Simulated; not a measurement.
## Si_Sn (+1) in a 72-atom cell of SnO2 (P4_2/mnm)

One charge state (+1) of a substitutional impurity in SnO2 (P4_2/mnm), run in a cell of 72 host atoms with 1 Sn taken out and 1 Si put in.

Method: plane-wave PAW DFT, r2SCAN; relaxation and single points of a defect supercell at fixed charge in a uniform background.

## 1. The structure

The cell holds 72 atoms: 23 Sn, 48 O and 1 Si. Its edges and angles: a = 9.516 Å, b = 9.516 Å, c = 9.602 Å, α = 90.0°, β = 90.0°, γ = 90.0°. It derives from SnO2 (space group P4_2/mnm). Nearest the centre at fractional (0.500, 0.500, 0.667): Si68 at 0.00 Å, O71 at 2.06 Å, O18 at 2.06 Å, O28 at 2.07 Å, O45 at 2.07 Å, O34 at 2.07 Å, O51 at 2.07 Å, Sn62 at 3.20 Å. The cell carries charge +1.

Coordinates:

```xyz
72
Lattice="9.5155 0.0000 0.0000 0.0000 9.5155 0.0000 0.0000 0.0000 9.6020" Properties=species:S:1:pos:R:3 pbc="T T T"
Sn    2.3789    2.3789    1.6003
Sn    0.0000    0.0000    0.0000
O     0.9233    3.8345    1.6003
O     3.8345    0.9233    1.6003
O     1.4556    1.4556    0.0000
O     3.3022    3.3022    0.0000
Sn    2.3789    2.3789    4.8010
Sn    0.0000    0.0000    3.2007
O     0.9233    3.8345    4.8010
O     3.8345    0.9233    4.8010
O     1.4556    1.4556    3.2007
O     3.3022    3.3022    3.2007
Sn    2.3789    2.3789    8.0017
Sn    0.0000    0.0000    6.4014
O     0.9233    3.8345    8.0017
O     3.8345    0.9233    8.0017
O     1.4556    1.4556    6.4014
O     3.3022    3.3022    6.4014
Sn    2.3789    7.1366    1.6003
Sn    0.0000    4.7578    0.0000
O     0.9233    8.5922    1.6003
O     3.8345    5.6810    1.6003
O     1.4556    6.2134    0.0000
O     3.3022    8.0599    0.0000
Sn    2.3789    7.1366    4.8010
Sn    0.0000    4.7578    3.2007
O     0.9233    8.5922    4.8010
O     3.8345    5.6810    4.8010
O     1.4556    6.2134    3.2007
O     3.3022    8.0599    3.2007
Sn    2.3789    7.1366    8.0017
Sn    0.0000    4.7578    6.4014
O     0.9233    8.5922    8.0017
O     3.8345    5.6810    8.0017
O     1.4556    6.2134    6.4014
O     3.3022    8.0599    6.4014
Sn    7.1366    2.3789    1.6003
Sn    4.7578    0.0000    0.0000
O     5.6810    3.8345    1.6003
O     8.5922    0.9233    1.6003
O     6.2134    1.4556    0.0000
O     8.0599    3.3022    0.0000
Sn    7.1366    2.3789    4.8010
Sn    4.7578    0.0000    3.2007
O     5.6810    3.8345    4.8010
O     8.5922    0.9233    4.8010
O     6.2134    1.4556    3.2007
O     8.0599    3.3022    3.2007
Sn    7.1366    2.3789    8.0017
Sn    4.7578    0.0000    6.4014
O     5.6810    3.8345    8.0017
O     8.5922    0.9233    8.0017
O     6.2134    1.4556    6.4014
O     8.0599    3.3022    6.4014
Sn    7.1366    7.1366    1.6003
Sn    4.7578    4.7578    0.0000
O     5.6810    8.5922    1.6003
O     8.5922    5.6810    1.6003
O     6.2134    6.2134    0.0000
O     8.0599    8.0599    0.0000
Sn    7.1366    7.1366    4.8010
Sn    4.7578    4.7578    3.2007
O     5.6810    8.5922    4.8010
O     8.5922    5.6810    4.8010
O     6.2134    6.2134    3.2007
O     8.0599    8.0599    3.2007
Sn    7.1366    7.1366    8.0017
Si    4.7578    4.7578    6.4014
O     5.6810    8.5922    8.0017
O     8.5922    5.6810    8.0017
O     6.2134    6.2134    6.4014
O     8.0599    8.0599    6.4014
```

The host's dielectric constants go in as inputs: (4.60, 4.60, 4.91) for the electrons alone, (13.48, 13.48, 10.42) with the ions, from a response run on this crystal (DFPT, PBEsol) at that run's own cell.

The cell's shortest repeat is 9.5 Å.

The run is spin-polarised, with the moment locked to 1 μB.

## 2. Relaxing the atoms, r2SCAN

Random displacements of about 0.05 Å break the site symmetry at the start, so that the relaxation can reach a distorted minimum if there is one. Forces are taken at one point at (¼, ¼, ¼). The cell holds 1 electron fewer than the neutral one, with a uniform background that keeps it neutral on the whole. The electron count is odd, so at least one spin is unpaired; this run locks the moment at 1 μB.

Input file qp1_M1.relax/input.yaml:

```yaml
crystal:
  lattice:
    - [4.75775154, 0.0, 0.0]
    - [0.0, 4.75775154, 0.0]
    - [0.0, 0.0, 3.20068146]
  atoms:
    - { symbol: Sn, position: [0.5, 0.5, 0.5] }
    - { symbol: Sn, position: [0.0, 0.0, 0.0] }
    - { symbol: O, position: [0.19405723, 0.80594277, 0.5] }
    - { symbol: O, position: [0.80594277, 0.19405723, 0.5] }
    - { symbol: O, position: [0.30594277, 0.30594277, 0.0] }
    - { symbol: O, position: [0.69405723, 0.69405723, 0.0] }
  supercell: [2, 2, 3]
  defects: [{ substitution: { at: 67, symbol: Si } }]
total_charge: 1
basis:
  ecutwfc: 500
  xc_grid: 2
hamiltonian:
  xc: r2scan
  pseudopotentials: { kind: paw, paw: { folder: soft_1 } }
kpoints:
  mp_grid: { grid: [1, 1, 1], shift: [0.25, 0.25, 0.25] }
magnetization:
  spin_polarized: true
  initial_magnetization: 1
  spin_locking: { lock_magnetization: hard }
scf:
  occupations: { method: fixed }
  max_iter: 100
output:
  forces: true
  charged_corrections: { epsilon: [4.6, 4.6, 4.91], static_epsilon: [13.48, 13.48, 10.42] }
relax:
  f_tol: 0.02
  max_steps: 80
  random_displacement: { amplitude: 0.05, seed: 877 }
checkpoint:
  write: "../qp1_M1.relax.run"
  compress: false
  write_wavefunctions: true
  write_every: 100000
```

Run with:

```
$ dft run input.yaml --threads 4 --pin off --max-ram 15073MiB --backend cpu --events-out ev --progress --plain --runs-dir out
```

Numbers of over 12 decimals in the logs are rounded to 6 here.

The log of the run:

```text
[... repeated set-up lines and file paths are left out, and long positions are rounded to six places ...]
Warning: This run holds its total moment fixed (magnetization.spin_locking.lock_magnetization: hard) and mixes its density by anderson or broyden (scf.mixing.algorithm, typed or taken by auto). [...]
Engine: dft, aarch64-unknown-linux-gnu
Pseudopotentials: kind: paw
Pseudopotential: Sn, paw, valence charge 14, recommended cutoff 500 eV (meta_gga), soft_1/Sn.paw
Pseudopotential: O, paw, valence charge 6, recommended cutoff 500 eV (meta_gga), soft_1/O.paw
Pseudopotential: Si, paw, valence charge 4, recommended cutoff 500 eV (meta_gga), soft_1/Si.paw
Functional definition: r2SCAN
  parameter k0 = 0.174
  parameter k1 = 0.065
  parameter a1 = 4.9479
  exchange = r2scan_x(k0 = k0, k1 = k1, a1 = a1)
  correlation = r2scan_c
Crystal: 72 atoms, lattice volume = 869.415 Å³
Basis set: ecut = 500 eV, 22119 PW (Γ), exchange–correlation on 144×144×144 points (8 copies of the dense FFT grid, shifted against one another)
Bands: 379, of which v1, the nominal top of the filled ones, is band 307 counted from 1 (306 counted from 0)
Symmetry: 1 space group operations
k-points: 1
Non-local potential: Sn, projectors of the file, l = 0: 2, l = 1: 2, l = 2: 2, l = 3: 1
Non-local potential: O, projectors of the file, l = 0: 2, l = 1: 2, l = 2: 1
Non-local potential: Si, projectors of the file, l = 0: 2, l = 1: 2, l = 2: 1
PAW form: soft (Blöchl's): semilocal exchange-correlation on the pseudo side does not see the compensation charge
PAW frozen core: Sn, regenerated for the run's functional (the file was generated under x = pbe(κ = 0.804, μ = 0.219515), c = pbe(β = 0.066725))
PAW frozen core: O, regenerated for the run's functional (the file was generated under x = pbe(κ = 0.804, μ = 0.219515), c = pbe(β = 0.066725))
PAW frozen core: Si, regenerated for the run's functional (the file was generated under x = pbe(κ = 0.804, μ = 0.219515), c = pbe(β = 0.066725))
PAW one-centre angular grid: Sn, 590 points (default); XC on 160 Gauss nodes
PAW one-centre angular grid: O, 302 points (default); XC on 160 Gauss nodes
PAW one-centre angular grid: Si, 302 points (default); XC on 160 Gauss nodes
Initial density: superposition of atomic densities (chi_scale 0.1, normalization cell, long waves kept (reshape's long-wave potential 0.23 eV rms))
Starting moments: Σ|m| = 1 μB on 72 of 72 sites
Initial wavefunctions: pseudopotential atomic-orbital guess
Functional: x = r2scan, c = r2scan; τ floored in thin density (d = 2e-4 eV/Å³)
SCF iter   1: F=—  HF=-166843.786129 eV  |F-HF|=—  |Δ(HF+E_count)|=         —  Δρ=4.41e-2 (↑4.30e-2 ↓4.41e-2)  dr2=5.91e1  dr2_τ=1.55e0  dr2_m=2.58e-1  M=1.000 μB ∫|m|=1.082 μB  β_m=1.20  ethr=3.10e-3  ⟨swp⟩=4.0  Hψ=2423  notcnv=0  defer=138
preconditioner: auto → Resta (q_TF=auto, 2.574 Å⁻¹)  ε∞=3.2  [insulator: Δε(μ)=0.201 eV  Ē_g=20.949 eV  n_scr=250 (ndim 8)  ℏωp=31.2 eV  f_vac=0.000  ε∞_Penn≈3.2]
spin=Collinear: Resta preconditioning applied to the charge; magnetization (m = ρ↑ − ρ↓) channel mixes plain (no charge-response kernel on spin).
SCF iter   2: F=—  HF=-166837.532642 eV  |F-HF|=—  |Δ(HF+E_count)|=    6.25e0  Δρ=2.78e-2 (↑2.77e-2 ↓2.78e-2)  dr2=2.06e1  dr2_τ=1.52e-1  dr2_m=1.12e-1  M=1.000 μB ∫|m|=1.182 μB  β_m=1.20  ethr=3.10e-3  ⟨swp⟩=3.0  Hψ=1439  notcnv=0  defer=139  κ⁻¹=1.0e0(r=1)
SCF iter   3: F=—  HF=-166837.260599 eV  |F-HF|=—  |Δ(HF+E_count)|=   2.72e-1  Δρ=1.57e-2 (↑1.52e-2 ↓1.57e-2)  dr2=4.68e0  dr2_τ=5.98e-2  dr2_m=6.14e-2  M=1.000 μB ∫|m|=1.277 μB  β_m=1.20  ethr=3.10e-3  ⟨swp⟩=2.5  Hψ=1348  notcnv=0  defer=140  κ⁻¹=1.4e-1(r=2)
SCF iter   4: F=—  HF=-166837.464375 eV  |F-HF|=—  |Δ(HF+E_count)|=   2.04e-1  Δρ=8.73e-3 (↑8.73e-3 ↓8.46e-3)  dr2=1.18e0  dr2_τ=2.67e-2  dr2_m=1.29e-2  M=1.000 μB ∫|m|=1.226 μB  β_m=1.20  ethr=7.63e-4  ⟨swp⟩=3.0  Hψ=1173  notcnv=0  defer=141  κ⁻¹=4.5e-2(r=3)
SCF iter   5: F=—  HF=-166837.613453 eV  |F-HF|=—  |Δ(HF+E_count)|=   1.49e-1  Δρ=3.99e-3 (↑3.87e-3 ↓3.99e-3)  dr2=2.54e-1  dr2_τ=6.57e-3  dr2_m=1.08e-3  M=1.000 μB ∫|m|=1.196 μB  β_m=1.20  ethr=1.92e-4  ⟨swp⟩=2.0  Hψ=626  notcnv=0  defer=141  κ⁻¹=8.3e-3(r=4)
SCF iter   6: F=—  HF=-166837.664832 eV  |F-HF|=—  |Δ(HF+E_count)|=   5.14e-2  Δρ=1.27e-3 (↑1.27e-3 ↓1.27e-3)  dr2=3.27e-2  dr2_τ=9.41e-4  dr2_m=5.93e-4  M=1.000 μB ∫|m|=1.201 μB  β_m=1.20  ethr=4.15e-5  ⟨swp⟩=3.0  Hψ=960  notcnv=0  defer=141  κ⁻¹=1.8e-3(r=5)
SCF iter   7: F=—  HF=-166837.678115 eV  |F-HF|=—  |Δ(HF+E_count)|=   1.33e-2  Δρ=6.41e-4 (↑6.32e-4 ↓6.41e-4)  dr2=8.20e-3  dr2_τ=1.79e-4  dr2_m=4.28e-5  M=1.000 μB ∫|m|=1.200 μB  β_m=1.20  ethr=5.33e-6  ⟨swp⟩=2.5  Hψ=908  notcnv=0  defer=141  κ⁻¹=1.8e-4(r=6)
SCF iter   8: F=—  HF=-166837.682791 eV  |F-HF|=—  |Δ(HF+E_count)|=   4.68e-3  Δρ=3.42e-4 (↑3.23e-4 ↓3.42e-4)  dr2=1.76e-3  dr2_τ=5.14e-5  dr2_m=4.44e-5  M=1.000 μB ∫|m|=1.199 μB  β_m=1.20  ethr=1.34e-6  ⟨swp⟩=3.0  Hψ=1350  notcnv=0  defer=141  κ⁻¹=6.1e-5(r=7)
SCF iter   9: F=—  HF=-166837.683634 eV  |F-HF|=—  |Δ(HF+E_count)|=   8.43e-4  Δρ=1.54e-4 (↑1.50e-4 ↓1.54e-4)  dr2=4.26e-4  dr2_τ=9.92e-6  dr2_m=3.02e-6  M=1.000 μB ∫|m|=1.199 μB  β_m=1.20  ethr=2.87e-7  ⟨swp⟩=2.0  Hψ=906  notcnv=0  defer=141  κ⁻¹=1.4e-5(r=8)
SCF iter  10: F=—  HF=-166837.683752 eV  |F-HF|=—  |Δ(HF+E_count)|=   1.17e-4  Δρ=7.20e-5 (↑6.82e-5 ↓7.20e-5)  dr2=1.22e-4  dr2_τ=1.98e-6  dr2_m=1.27e-6  M=1.000 μB ∫|m|=1.199 μB  β_m=1.20  ethr=6.94e-8  ⟨swp⟩=3.0  Hψ=1004  notcnv=0  defer=141  κ⁻¹=5.3e-6(r=8)
SCF iter  11: F=—  HF=-166837.683776 eV  |F-HF|=—  |Δ(HF+E_count)|=   2.44e-5  Δρ=2.96e-5 (↑2.54e-5 ↓2.96e-5)  dr2=2.09e-5  dr2_τ=3.82e-7  dr2_m=9.22e-7  M=1.000 μB ∫|m|=1.199 μB  β_m=1.20  ethr=1.99e-8  ⟨swp⟩=2.0  Hψ=914  notcnv=0  defer=141  κ⁻¹=1.3e-5(r=8)
SCF iter  12: F=—  HF=-166837.683784 eV  |F-HF|=—  |Δ(HF+E_count)|=   7.74e-6  Δρ=1.34e-5 (↑1.19e-5 ↓1.34e-5)  dr2=3.94e-6  dr2_τ=8.21e-8  dr2_m=7.80e-8  M=1.000 μB ∫|m|=1.199 μB  β_m=1.20  ethr=1.63e-9  ⟨swp⟩=4.0  Hψ=2036  notcnv=0  κ⁻¹=9.0e-6(r=8)
SCF iter  13: F=-166837.683785 eV  HF=-166837.683785 eV  |F-HF|=1.10e-7  |Δ(HF+E_count)|=   1.53e-6  Δρ=7.78e-6 (↑7.57e-6 ↓7.78e-6)  dr2=1.04e-6  dr2_τ=3.01e-8  dr2_m=7.89e-9  M=1.000 μB ∫|m|=1.199 μB  ethr=6.42e-10  ⟨swp⟩=3.0  Hψ=1622  notcnv=0
SCF 1 converged in 13 iterations: F = -166837.683785 eV  dr2 = 1.04e-6
  greatest PAW one-centre occupation: 0.996 electrons in one spin orbital (limit 2), on the Sn atom at site 7 (counted from 0), in its partial waves of l = 2
[...]
SCF iter   4: F=—  HF=-166841.472305 eV  |F-HF|=—  |Δ(HF+E_count)|=   1.09e-3  Δρ=3.36e-5 (↑3.21e-5 ↓3.36e-5)  dr2=2.15e-5  dr2_τ=3.32e-7  dr2_m=1.38e-7  M=1.000 μB ∫|m|=1.193 μB  β_m=1.20  ethr=8.22e-9  ⟨swp⟩=2.0  Hψ=859  notcnv=0  defer=136  κ⁻¹=1.8e-2(r=3)
SCF iter   5: F=—  HF=-166841.472311 eV  |F-HF|=—  |Δ(HF+E_count)|=   5.92e-6  Δρ=1.96e-5 (↑1.19e-5 ↓1.96e-5)  dr2=6.36e-6  dr2_τ=1.07e-7  dr2_m=3.79e-7  M=1.000 μB ∫|m|=1.193 μB  β_m=1.20  ethr=3.51e-9  ⟨swp⟩=2.0  Hψ=1223  notcnv=0  defer=136  κ⁻¹=2.3e-3(r=4)
SCF iter   6: F=—  HF=-166841.472312 eV  |F-HF|=—  |Δ(HF+E_count)|=   1.18e-6  Δρ=7.88e-6 (↑7.65e-6 ↓7.88e-6)  dr2=1.53e-6  dr2_τ=1.70e-8  dr2_m=1.61e-8  M=1.000 μB ∫|m|=1.193 μB  β_m=1.20  ethr=1.04e-9  ⟨swp⟩=2.0  Hψ=955  notcnv=0  defer=136  κ⁻¹=6.1e-4(r=5)
SCF iter   7: F=—  HF=-166841.472313 eV  |F-HF|=—  |Δ(HF+E_count)|=   3.87e-7  Δρ=3.58e-6 (↑3.58e-6 ↓3.51e-6)  dr2=3.46e-7  dr2_τ=3.62e-9  dr2_m=1.42e-9  M=1.000 μB ∫|m|=1.193 μB  β_m=1.20  ethr=2.49e-10  ⟨swp⟩=2.0  Hψ=951  notcnv=0  defer=136  κ⁻¹=2.4e-4(r=6)
SCF iter   8: F=—  HF=-166841.472313 eV  |F-HF|=—  |Δ(HF+E_count)|=   4.60e-8  Δρ=2.71e-6 (↑1.06e-6 ↓2.71e-6)  dr2=8.94e-8  dr2_τ=2.53e-9  dr2_m=1.34e-8  M=1.000 μB ∫|m|=1.193 μB  β_m=1.20  ethr=1.63e-11  ⟨swp⟩=2.0  Hψ=2589  notcnv=0  κ⁻¹=6.1e-5(r=7)
SCF iter   9: F=-166841.472313 eV  HF=-166841.472313 eV  |F-HF|=1.23e-8  |Δ(HF+E_count)|=   2.21e-9  Δρ=9.38e-7 (↑7.70e-7 ↓9.38e-7)  dr2=1.91e-8  dr2_τ=3.62e-10  dr2_m=4.49e-10  M=1.000 μB ∫|m|=1.193 μB  ethr=1.46e-11  ⟨swp⟩=3.0  Hψ=1671  notcnv=0
SCF 6 converged in 9 iterations: F = -166841.472313 eV  dr2 = 1.91e-8
relax step   6: F+E_penalty+E_count = -166841.47231274 eV  Δ(F+E_penalty+E_count) = -4.006e-4 eV  max|allowed force component| = 8.285e-3 eV/Å  Δτ_max = 0.0033 Å  (9 SCF iters, accepted)
NSCF: frozen V_eff on 1 k-points
the band table was solved once a step of the walk had ended and its energy, with any forces and stress, was formed, with the checks that follow a solve (3276 applications of the Hamiltonian). They found nothing against the state; [...]
iter 1 solved again at ethr=3.15e-12 eV; its pass at ethr=3.10e-3 eV (dr2=1.93e-8 eV) is discarded
SCF iter   1: F=—  HF=-166841.472313 eV  |F-HF|=—  |Δ(HF+E_count)|=         —  Δρ=9.39e-7 (↑7.70e-7 ↓9.39e-7)  dr2=1.91e-8  dr2_τ=3.62e-10  dr2_m=4.50e-10  M=1.000 μB ∫|m|=1.193 μB  β_m=1.20  ethr=3.15e-12  ⟨swp⟩=2.0  Hψ=2717  notcnv=0
SCF iter   2: F=-166841.472313 eV  HF=-166841.472313 eV  |F-HF|=1.05e-8  |Δ(HF+E_count)|=   8.85e-9  Δρ=6.18e-7 (↑5.81e-7 ↓6.18e-7)  dr2=7.57e-9  dr2_τ=1.84e-10  dr2_m=2.47e-10  M=1.000 μB ∫|m|=1.193 μB  ethr=3.12e-12  ⟨swp⟩=2.0  Hψ=1379  notcnv=0
SCF 7 converged in 2 iterations: F = -166841.472313 eV  dr2 = 7.57e-9
NSCF: frozen V_eff on 1 k-points
the band table was solved once a step of the walk had ended and its energy, with any forces and stress, was formed, with the checks that follow a solve (2392 applications of the Hamiltonian). They found nothing against the state; [...]
SCF converged after 2 iterations
Stability not checked: this state was not tested for a lower state beside it, because the mixer in use, unlike msr1, does not test its closes by its own steps (another_mixer; see scf.mixing.algorithm and scf.lower_state_search)
Magnetization: 1.0000 μB (307.0000 up, 306.0000 down)
Absolute magnetization: 1.1937 μB (∫|ρ↑−ρ↓|, with the PAW one-centre terms)
Spin contamination: 0.0026 ħ² per cell (⟨S²⟩ above its minimum at these occupations)
Per-site moments (μB) at R_I (Å): [(-0.000287448, 0.850046), (-0.000170352, 0.853813), (0.00444745, 0.850046), [... 69 left out ...]
Free energy (F): -166841.472313 eV
Harris-Foulkes:  -166841.472313 eV  (|F-HF|=1.05e-8)
Internal energy: -166841.472313 eV  (E = F + TS)
E sigma→0 (E₀):  -166841.472313 eV
Fermi energy:    8.519679 (↑ 8.519679, ↓ 8.447822) eV
--- Per-component energies (eV) ---
  E_band       = -1970.939935
  E_kinetic    = 12094.161632
  E_local      = -37658.552875  (includes V_loc(G=0)·N_el)
  E_nonlocal   = 5839.623799
  E_hartree    = 17091.297749
  E_xc         = -6076.834715
  E_vxc        = -6856.523566  (∫ρ·V_xc dr)
  E_paw        = -109633.619809  (= ΣΔE_a)
  E_vpaw       = -10002.452606  (= ΣTr[D̂ρ^β])
  E_aug_tail   = 0.014701  (compensation charges beyond the density's cutoff)
  E_vtau       = 430.194231  (kinetic-family band-sum trace: ∫τ·v_τ [+ j·A + Jᵃ·Aᵃ] dr)
  E_ewald      = -48512.865573
  E_core_change = 15.302780  (= ΣΔE_core)
  E_smearing   = -0.000000  (= −TS)
  E_closure    = -0.000000  (closes the sum)
  E_deformation_potential = 17.438713  (in the stress; not in F)
  Σ components = -166841.472313   (vs F -166841.472313, Δ=0.00e0)
--- Forces (eV/Å), atoms counted from 1 ---
  atom   1  Sn     0.00426780     0.00352106    -0.00232642
  atom   2  Sn     0.00167677    -0.00024227    -0.00161994
  [... 15 atoms left out ...]
  atom  18  O     -0.00295439    -0.00363396    -0.00645648
  [... 9 atoms left out ...]
  atom  28  O      0.00282823     0.00121405    -0.00501009
  [... 5 atoms left out ...]
  atom  34  O      0.00001943    -0.00332868     0.00505780
  [... 10 atoms left out ...]
  atom  45  O      0.00130859     0.00270418    -0.00521730
  [... 5 atoms left out ...]
  atom  51  O     -0.00143824    -0.00177864     0.00442622
  [... 1 atom left out ...]
  atom  53  O     -0.00009822     0.00093585     0.00092304
  [... 2 atoms left out ...]
  atom  56  Sn    -0.00424542    -0.00405739     0.00421064
  [... 5 atoms left out ...]
  atom  62  Sn     0.00232842     0.00435633    -0.00484440
  [... 5 atoms left out ...]
  atom  68  Si    -0.00078790     0.00080086     0.00083296
  [... 2 atoms left out ...]
  atom  71  O      0.00329132     0.00315449     0.00582855
  [... 1 atom left out ...]
  max |Σ_I F_I| component: 1.19e-3 eV/Å
--- Charged-cell corrections in eV (Makov–Payne, q = +1.000 e, ε = [13.480, 13.480, 10.420]) ---
  F (periodic)     = -166841.472313  (uncorrected; the corrections below are reported, never added to it)
  E_corr1          = +0.171879  (monopole, q²α_M/2ε̄L, of the cell on which ε is isotropic)
  F Makov-Payne    = -166841.300433  (F + E_corr1; no measured alignment; for a localised charge, not one spread in a band: unchecked)
  no potential alignment in this run, which stands beside a crystal: run the host's input off dft write-host-input, and read the two finished runs by dft place-levels (neither reads a slab, a wire or a sheet, whose cell leaves a vacuum)
--- Band table (eV) ---
  k-point 0 ↑: bands = ["-12.9362", "-12.9082", "-12.8650", "-12.8474", [... 371 left out ...] "20.5980", "20.6585", "20.6692", "20.7184"]
  k-point 0 ↓: bands = ["-12.9317", "-12.9050", "-12.8615", "-12.8445", [... 371 left out ...] "20.6067", "20.6630", "20.6793", "20.7275"]
--- Relaxed structure (6 steps of the walk, 6 accepted, 0 SCFs on fresh bases) ---
  F+E_penalty+E_count = -166841.47231274 eV   max|allowed force component| = 8.285e-3 eV/Å
  atoms:
    - { symbol: Sn, position: [0.249656, 0.249085, 0.167065] }
    - { symbol: Sn, position: [0.000360, -0.000213, -0.000473] }
    [... 15 atoms left out ...]
    - { symbol: O, position: [0.362610, 0.362044, 0.667255] }
    [... 9 atoms left out ...]
    - { symbol: O, position: [0.410520, 0.589365, 0.522732] }
    [... 5 atoms left out ...]
    - { symbol: O, position: [0.410821, 0.589687, 0.811338] }
    [... 10 atoms left out ...]
    - { symbol: O, position: [0.589945, 0.409939, 0.522735] }
    [... 5 atoms left out ...]
    - { symbol: O, position: [0.590247, 0.410259, 0.811342] }
    [... 1 atom left out ...]
    - { symbol: O, position: [0.654982, 0.150003, 0.667035] }
    [... 2 atoms left out ...]
    - { symbol: Sn, position: [0.500449, 0.499886, -0.005002] }
    [... 5 atoms left out ...]
    - { symbol: Sn, position: [0.500343, 0.499750, 0.339076] }
    [... 5 atoms left out ...]
    - { symbol: Si, position: [0.500388, 0.499804, 0.667032] }
    [... 2 atoms left out ...]
    - { symbol: O, position: [0.638162, 0.637585, 0.666822] }
    [... 1 atom left out ...]
```

Elapsed: 6.1 min, on 4 threads of Arm Neoverse V2, shared host; peak memory 4.8 GiB; 24 min of CPU time.

Step by step:

```csv
step,energy less that of the first step (eV),largest force component (eV/Å)
1,0.0000,3.0788
2,-2.9563,1.5283
3,-3.7086,0.5213
4,-3.7796,0.1934
5,-3.7881,0.0282
6,-3.7885,0.0083
```

The atoms that moved most (Å, from the sites as typed, ahead of the random displacement, the mean shift of all atoms taken out):

```csv
atom,dx,dy,dz,length
O28,0.068,-0.071,0.215,0.236
O45,-0.071,0.068,0.215,0.236
O51,-0.068,0.071,-0.215,0.236
O34,0.071,-0.068,-0.215,0.236
O71,-0.145,-0.145,-0.002,0.205
O18,0.145,0.145,0.002,0.205
O17,0.046,0.046,0.000,0.065
O72,-0.046,-0.046,0.000,0.065
```

The largest force component ends at 0.0083 eV/Å, within the tolerance of 0.02 eV/Å. The energy fell by 3.79 eV, counted from the randomly displaced start.

Neighbours of Si68 at the end:

```csv
atom,distance (Å)
O45,1.838
O51,1.838
O28,1.838
O34,1.838
O18,1.854
O71,1.854
Sn62,3.149
Sn56,3.149
```

(Continued in part 2 of 2.)

[Logs are printed without paths, hosts, clocks, repeated set-up lines and the standing remarks that a program may print on its own settings, such as how far it seeks lower states.]

[Hosts, paths, dates, database ids (printed as entryN), source tags and the programs' standing remarks are cut or masked in the printed files.]

[A defect's name tells the site on which it was built; relaxed atoms can leave that site.]

[For some hosts the program warned that the k-mesh of the response run may be too coarse for force constants and the static dielectric constant; such warnings are not shown here.]
